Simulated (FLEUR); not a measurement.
# Magnetic state of GdTe from several starts, part 2 of 3

Does GdTe prefer parallel or opposed moments?

FLEUR MaX-R8.1; PBE with U = 6 eV on Gd f; all-electron FLAPW, Dirac cores, scalar-relativistic bands.

So far, largest spin moment in the muffin-tin sphere (μB): step 2 (start 1: ferro +) 7.17.

### 3. Run 2 (antiferro q=(0,0,1/2) +-)

An opposed order shows whether neighbours prefer unlike signs.

The cell is doubled to 4 atoms to hold this order. The mesh is halved along the doubled vector, so that both cells sample the same points. The k list default-1 (kpts.xml, not shown) is a Γ-centred 6×6×3 mesh.

inp.xml

```
<?xml version="1.0" encoding="UTF-8" standalone="no"?>
<fleurInput fleurInputVersion="0.39">
   <comment>
      GdTe
   </comment>
   <calculationSetup>
      <cutoffs Kmax="3.6" Gmax="10.8" GmaxXC="10.8" numbands="0"/>
      <scfLoop itmax="120" minDistance="0.0001" maxIterBroyd="15" imix="Anderson" alpha="0.05" precondParam="0.0" spinf="2.0" sdNocoIR="T"/>
      <coreElectrons ctail="T" frcor="F" kcrel="0" coretail_lmax="0"/>
      <xcFunctional name="pbe" relativisticCorrections="F"/>
      <magnetism jspins="2"/>
      <soc l_soc="F" theta="0.0" phi="0.0" spav="F"/>
      <expertModes spex="0" secvar="F"/>
      <geometryOptimization l_f="F" forcealpha="1.0" forcemix="BFGS" epsdisp="0.00001" epsforce="0.00001"/>
      <ldaU l_linMix="F" mixParam="0.05" spinf="1.0"/>
   </calculationSetup>
   <cell>
      <bzIntegration valenceElectrons="68.0" mode="hist" fermiSmearingEnergy="0.00183747">
         <kPointListSelection listName="default-1"/>
         <xi:include xmlns:xi="http://www.w3.org/2001/XInclude" href="kpts.xml"> </xi:include>
      </bzIntegration>
      <xi:include xmlns:xi="http://www.w3.org/2001/XInclude" href="sym.xml"> </xi:include>
      <bulkLattice scale="1.0">
         <bravaisMatrix>
            <row-1>    0.0000000000000000     5.8825827481224611     5.8825827481224611</row-1>
            <row-2>    5.8825827481224611     0.0000000000000000     5.8825827481224611</row-2>
            <row-3>   11.7651654962449221    11.7651654962449221     0.0000000000000000</row-3>
         </bravaisMatrix>
      </bulkLattice>
   </cell>
   <atomSpecies>
      <species name="Gadolinium7.000" element="Gd" atomicNumber="64">
         <mtSphere radius="2.8" gridPoints="925" logIncrement="0.014"/>
         <atomicCutoffs lmax="10" lnonsphr="8"/>
         <electronConfig flipSpins="F">
            <coreConfig>(1s1/2) (2s1/2) (2p1/2) (2p3/2) (3s1/2) (3p1/2) (3p3/2) (4s1/2) (3d3/2) (3d5/2) (4p1/2) (4p3/2) (4d3/2) (4d5/2)</coreConfig>
            <valenceConfig>(5s1/2) (5p1/2) (5p3/2) (6s1/2) (4f5/2) (4f7/2) (5d3/2) (5d5/2)</valenceConfig>
            <stateOccupation state="(4f5/2)" spinUp="2.5" spinDown="0.5"/>
            <stateOccupation state="(4f7/2)" spinUp="4.0" spinDown="0.0"/>
            <stateOccupation state="(5d3/2)" spinUp="0.4" spinDown="0.0"/>
            <stateOccupation state="(5d5/2)" spinUp="0.6" spinDown="0.0"/>
         </electronConfig>
         <energyParameters s="6" p="6" d="5" f="4"/>
         <ldaU l="3" U="6.0" J="0.0" l_amf="F"/>
         <lo type="SCLO" l="0" n="5" eDeriv="0"/>
         <lo type="SCLO" l="1" n="5" eDeriv="0"/>
      </species>
      <species name="Gadolinium-7.000" element="Gd" atomicNumber="64">
         <mtSphere radius="2.8" gridPoints="925" logIncrement="0.014"/>
         <atomicCutoffs lmax="10" lnonsphr="8"/>
         <electronConfig flipSpins="F">
            <coreConfig>(1s1/2) (2s1/2) (2p1/2) (2p3/2) (3s1/2) (3p1/2) (3p3/2) (4s1/2) (3d3/2) (3d5/2) (4p1/2) (4p3/2) (4d3/2) (4d5/2)</coreConfig>
            <valenceConfig>(5s1/2) (5p1/2) (5p3/2) (6s1/2) (4f5/2) (4f7/2) (5d3/2) (5d5/2)</valenceConfig>
            <stateOccupation state="(4f5/2)" spinUp="0.5" spinDown="2.5"/>
            <stateOccupation state="(4f7/2)" spinUp="0.0" spinDown="4.0"/>
            <stateOccupation state="(5d3/2)" spinUp="0.0" spinDown="0.4"/>
            <stateOccupation state="(5d5/2)" spinUp="0.0" spinDown="0.6"/>
         </electronConfig>
         <energyParameters s="6" p="6" d="5" f="4"/>
         <ldaU l="3" U="6.0" J="0.0" l_amf="F"/>
         <lo type="SCLO" l="0" n="5" eDeriv="0"/>
         <lo type="SCLO" l="1" n="5" eDeriv="0"/>
      </species>
      <species name="Tellurium (Te)" element="Te" atomicNumber="52">
         <mtSphere radius="2.8" gridPoints="925" logIncrement="0.014"/>
         <atomicCutoffs lmax="10" lnonsphr="8"/>
         <electronConfig flipSpins="F">
            <coreConfig>(1s1/2) (2s1/2) (2p1/2) (2p3/2) (3s1/2) (3p1/2) (3p3/2) (4s1/2) (3d3/2) (3d5/2) (4p1/2) (4p3/2)</coreConfig>
            <valenceConfig>(5s1/2) (4d3/2) (4d5/2) (5p1/2) (5p3/2)</valenceConfig>
            <stateOccupation state="(5p1/2)" spinUp="0.666667" spinDown="0.666667"/>
            <stateOccupation state="(5p3/2)" spinUp="1.333333" spinDown="1.333333"/>
         </electronConfig>
         <energyParameters s="5" p="5" d="5" f="4"/>
         <lo type="SCLO" l="2" n="4" eDeriv="0"/>
      </species>
   </atomSpecies>
   <atomGroups>
      <atomGroup species="Gadolinium7.000">
         <relPos label="                   1">.0000000000 .0000000000 .0000000000</relPos>
         <force calculate="T" relaxXYZ="TTT"/>
      </atomGroup>
      <atomGroup species="Gadolinium-7.000">
         <relPos label="                   2">.0000000000 .0000000000 1.000/2.000</relPos>
         <force calculate="T" relaxXYZ="TTT"/>
      </atomGroup>
      <atomGroup species="Tellurium (Te)">
         <relPos label="                   3">1.000/2.000 1.000/2.000 1.000/4.000</relPos>
         <relPos label="                   4">1.000/2.000 1.000/2.000 -1.000/4.000</relPos>
         <force calculate="T" relaxXYZ="TTT"/>
      </atomGroup>
   </atomGroups>
   <output dos="F" band="F" slice="F">
      <bandDOS minEnergy="-.5*Htr" maxEnergy="0.5*Htr" sigma="0.015" storeEVData="T"/>
      <plotting iplot="0" polar="F">
         <plot TwoD="T" vec1="  1.0  0.0  0.0" vec2="  0.0  1.0  0.0" vec3="  0.0  0.0  1.0" zero="  0.0  0.0  0.0" file="plot"/>
      </plotting>
      <moessbauerParams electricFieldGradient="F" isomerShift="F" coreHyperfine="F" valenceHyperfine="F"/>
   </output>
</fleurInput>
```

crystal.txt

```
GdTe
&input film=F cartesian=F /
0.00000000000  3.11292873160  3.11292873160
3.11292873160  0.00000000000  3.11292873160
6.22585746320  6.22585746320  0.00000000000
1.8897261246
1.0 1.0 1.0

4
64 0.00000000000  0.00000000000  0.00000000000 : 7.000
64 0.00000000000  0.00000000000  0.50000000000 : -7.000
52 0.50000000000  0.50000000000  0.25000000000
52 0.50000000000  0.50000000000  0.75000000000

&kpt div1=6 div2=6 div3=3 gamma=T /
```

The run is started by

```bash
OMP_NUM_THREADS=1 inpgen -f crystal.txt > inpgen.log  # inp.xml is then edited as shown
OMP_NUM_THREADS=1 mpirun -n 4 fleur_MPI > fleur.log
```

The log of the run:

```text
[banner, memory and clock lines left out]
Welcome to FLEUR        (www.flapw.de)
      MaX-Release 8.1          (www.max-centre.eu)

 ========== k-point set info ==========
 Selected k-point list: default-1
 k-point list type: mesh
 0 x 0 x 0
 Number of k points: 36

 ------------Calculation Setup---------------------------
 Number of PE/node        :            4
 Number of OMP-threads    :            1
 k-points in parallel     :            4
 pe's per k-point         :            1
 No of k-point loops      :            9
 Eigenvalue solver        :       lapack
 Number of basis functions:          703
 Approximate size of matrices (H+S) per k-point:         0.007 GB
 Iteration:     1   Distance:      20.41898478 me/bohr^3
 Iteration:     2   Distance:      19.48789717 me/bohr^3
 Iteration:     3   Distance:       3.03374856 me/bohr^3
 Iteration:     4   Distance:       1.01642670 me/bohr^3
 Iteration:     5   Distance:       0.56214599 me/bohr^3
 Iteration:     6   Distance:       0.15156267 me/bohr^3
 Iteration:     7   Distance:       0.13789971 me/bohr^3
 Iteration:     8   Distance:       0.07348886 me/bohr^3
 Iteration:     9   Distance:       0.01476141 me/bohr^3
 Iteration:    10   Distance:       0.01213373 me/bohr^3
 Iteration:    11   Distance:       0.00351595 me/bohr^3
 Iteration:    12   Distance:       0.00339508 me/bohr^3
 Iteration:    13   Distance:       0.00089649 me/bohr^3
 Iteration:    14   Distance:       0.00066870 me/bohr^3
 Iteration:    15   Distance:       0.00020836 me/bohr^3
 Iteration:    16   Distance:       0.00018244 me/bohr^3
 Iteration:    17   Distance:       0.00011305 me/bohr^3
 Iteration:    18   Distance:       0.00003279 me/bohr^3

 ********************************************************************
 Run finished successfully
 Stop message:
   all done
 ********************************************************************

--- out.xml (last complete iteration) ---
<iteration numberForCurrentRun="   18" overallNumber="   18">
         [... left out ...]
         <bandgap value="0.0000105301" units="eV"/>
         <sumValenceSingleParticleEnergies value="-29.7810191431" units="Htr"/>
         <FermiEnergy value="0.3377377652" units="Htr"/>
         <valenceDensity>
            <mtCharges spin="1">
               <mtCharge atomType="1" total="11.6117106" s="1.0678475" p="2.9849677" d="0.5791768" f="6.9771431"/>
               <mtCharge atomType="2" total="4.3752456" s="1.0530042" p="2.9576136" d="0.3211026" f="0.0408743"/>
               <mtCharge atomType="3" total="7.3715830" s="0.8077370" p="1.5157683" d="5.0395905" f="0.0066563"/>
            </mtCharges>
            <mtCharges spin="2">
               <mtCharge atomType="1" total="4.3752460" s="1.0530042" p="2.9576136" d="0.3211029" f="0.0408743"/>
               <mtCharge atomType="2" total="11.6117095" s="1.0678475" p="2.9849677" d="0.5791757" f="6.9771431"/>
               <mtCharge atomType="3" total="7.3715829" s="0.8077370" p="1.5157682" d="5.0395905" f="0.0066562"/>
            </mtCharges>
            <spinDependentCharge spin="1" total="34.0000008" interstitial="3.2698785" mtSpheres="30.7301222"/>
            <spinDependentCharge spin="2" total="33.9999992" interstitial="3.2698779" mtSpheres="30.7301213"/>
            <totalCharge value="68.0000000000"/>
         </valenceDensity>
         [... left out ...]
         <magneticMomentsInMTSpheres units="muBohr">
            <globalMagMoment atomType="1" vec="0.00000   0.00000   7.23647"/>
            <localMagMoment atomType="1" vec="0.00000   0.00000   7.23647"/>
            <globalMagMoment atomType="2" vec="0.00000   0.00000  -7.23647"/>
            <localMagMoment atomType="2" vec="0.00000   0.00000  -7.23647"/>
            <globalMagMoment atomType="3" vec="0.00000   0.00000   0.00000"/>
            <localMagMoment atomType="3" vec="0.00000   0.00000   0.00000"/>
         </magneticMomentsInMTSpheres>
         [... left out ...]
         <totalEnergy value="   -36155.1229554762" units="Htr">
            <sumOfEigenvalues value="   -22138.3315705799">
               <coreElectrons value="-22108.5505514368"/>
               <valenceElectrons value="-29.7810191431"/>
            </sumOfEigenvalues>
            <densityCoulombPotentialIntegral value="-60002.8854346592"/>
            <densityEffectivePotentialIntegral value="-61117.6735706150"/>
            <chargeDenXCDenIntegral value="-853.3362840442"/>
            <FockExchangeEnergyValence value="0.0000000000"/>
            <FockExchangeEnergyCore value="0.0000000000"/>
         [... left out ...]
            <dftUCorrection value="-1.5334772465"/>
            <tkbTimesEntropy value="0.0005165672"/>
            <freeEnergy value="-36155.1234720434"/>
            <extrapolationTo0K value="-36155.1232137598"/>
         </totalEnergy>
         [... left out ...]
         <ldaUDensityMatrixConvergence>
            <distance spin="1" distance="0.000001"/>
            <distance spin="2" distance="0.000001"/>
         </ldaUDensityMatrixConvergence>
         <densityConvergence units="me/bohr^3">
            <chargeDensity spin="1" distance="0.0000212174"/>
            <chargeDensity spin="2" distance="0.0000224946"/>
            <overallChargeDensity distance="0.0000289364"/>
            <spinDensity distance="0.0000327881"/>
         </densityConvergence>
      </iteration>
```

Run time: 98 s. Hardware: 4 MPI ranks of Arm Neoverse V1, shared host; peak memory 0.52 GiB.

Spin moment in the muffin-tin sphere by atom:

| atom | spin moment in the muffin-tin sphere (μB) |
| --- | --- |
| Gd1 | 7.24 |
| Gd2 | -7.24 |
| Te3 | 0.00 |
| Te4 | 0.00 |

Read from the output:

| Item | Value |
| --- | --- |
| free energy | -983831.0296 eV |
| program's band gap on this mesh (in a metal only a level spacing) | 1.05e-5 eV |
| magnetization | 0 μB |
| final state | antiferromagnetic |

It lies 28.4 meV a seeded atom under the first start, and its largest moment is 7.24 μB against 7.17 μB.

### 4. Order 3, typed as antiferro q=(0,1/2,1/2) +-

Reversing part of the moments tests the sign of the couplings between them.

This order needs a doubled cell of 4 atoms. The mesh is halved along the doubled vector, so that both cells sample the same points. The k list default-1 (kpts.xml, not shown) is a Γ-centred 6×3×6 mesh.

Edit inp.xml of step 3 so:

```diff
@@ -25,4 +25,4 @@
             <row-1>    0.0000000000000000     5.8825827481224611     5.8825827481224611</row-1>
-            <row-2>    5.8825827481224611     0.0000000000000000     5.8825827481224611</row-2>
-            <row-3>   11.7651654962449221    11.7651654962449221     0.0000000000000000</row-3>
+            <row-2>   11.7651654962449221     0.0000000000000000    11.7651654962449221</row-2>
+            <row-3>   11.7651654962449221     5.8825827481224611     5.8825827481224611</row-3>
          </bravaisMatrix>
@@ -82,3 +82,3 @@
       <atomGroup species="Gadolinium-7.000">
-         <relPos label="                   2">.0000000000 .0000000000 1.000/2.000</relPos>
+         <relPos label="                   2">.0000000000 1.000/2.000 .0000000000</relPos>
          <force calculate="T" relaxXYZ="TTT"/>
@@ -86,4 +86,7 @@
       <atomGroup species="Tellurium (Te)">
-         <relPos label="                   3">1.000/2.000 1.000/2.000 1.000/4.000</relPos>
-         <relPos label="                   4">1.000/2.000 1.000/2.000 -1.000/4.000</relPos>
+         <relPos label="                   3">1.000/2.000 .0000000000 1.000/2.000</relPos>
+         <force calculate="T" relaxXYZ="TTT"/>
+      </atomGroup>
+      <atomGroup species="Tellurium (Te)">
+         <relPos label="                   4">1.000/2.000 1.000/2.000 1.000/2.000</relPos>
          <force calculate="T" relaxXYZ="TTT"/>
```

crystal.txt

```
GdTe
&input film=F cartesian=F /
0.00000000000  3.11292873160  3.11292873160
6.22585746320  0.00000000000  6.22585746320
6.22585746320  3.11292873160  3.11292873160
1.8897261246
1.0 1.0 1.0

4
64 0.00000000000  0.00000000000  0.00000000000 : 7.000
64 0.00000000000  0.50000000000  0.00000000000 : -7.000
52 0.50000000000  0.00000000000  0.50000000000
52 0.50000000000  0.50000000000  0.50000000000

&kpt div1=6 div2=3 div3=6 gamma=T /
```

The log of the run:

```text
[banner, memory and clock lines left out]
Welcome to FLEUR        (www.flapw.de)
      MaX-Release 8.1          (www.max-centre.eu)

 ========== k-point set info ==========
 Selected k-point list: default-1
 k-point list type: mesh
 0 x 0 x 0
 Number of k points: 36

 [... set-up left out ...]
 Iteration:     1   Distance:      20.36508171 me/bohr^3
 Iteration:     2   Distance:      19.43954027 me/bohr^3
 Iteration:     3   Distance:       3.16049849 me/bohr^3
 Iteration:     4   Distance:       1.17870407 me/bohr^3
 Iteration:     5   Distance:       0.57599293 me/bohr^3
[...]
[... left out ...]
            <freeEnergy value="-36155.1214899819"/>
            <extrapolationTo0K value="-36155.1212289055"/>
         </totalEnergy>
         [... left out ...]
         <ldaUDensityMatrixConvergence>
            <distance spin="1" distance="0.000000"/>
            <distance spin="2" distance="0.000000"/>
         </ldaUDensityMatrixConvergence>
         <densityConvergence units="me/bohr^3">
            <chargeDensity spin="1" distance="0.0000208257"/>
            <chargeDensity spin="2" distance="0.0000208258"/>
            <overallChargeDensity distance="0.0000250200"/>
            <spinDensity distance="0.0000332994"/>
         </densityConvergence>
      </iteration>
```

It took 1.8 min on 4 MPI ranks; peak memory 0.49 GiB.

Spin moment in the muffin-tin sphere by atom:

```csv
atom,spin moment in the muffin-tin sphere (μB)
Gd1,7.16
Gd2,-7.16
Te3,0.01
Te4,-0.01
```

Read from the output:

| Property | Result |
| --- | --- |
| free energy | -983830.9756 eV |
| program's band gap on this mesh (in a metal only a level spacing) | 0 eV |
| magnetization | 0 μB |
| final state | antiferromagnetic |

It lies 1.44 meV a seeded atom under the first start, and its largest moment is 7.16 μB against 7.17 μB.

(Continued in part 3 of 3.)

[Logs and program files are shortened in this print: banners, set-up blocks, solver, clock and traceback lines can be left out without a mark of their own.]

[Logs are printed without paths, hosts, clocks, repeated set-up lines and the standing remarks that a program may print on its own settings, such as how far it seeks lower states.]

[Hosts, paths, dates, database ids (printed as entryN), source tags and the programs' standing remarks are cut or masked in the printed files.]

[Where a cell is said to come from a database of computed structures, the database is the Materials Project.]
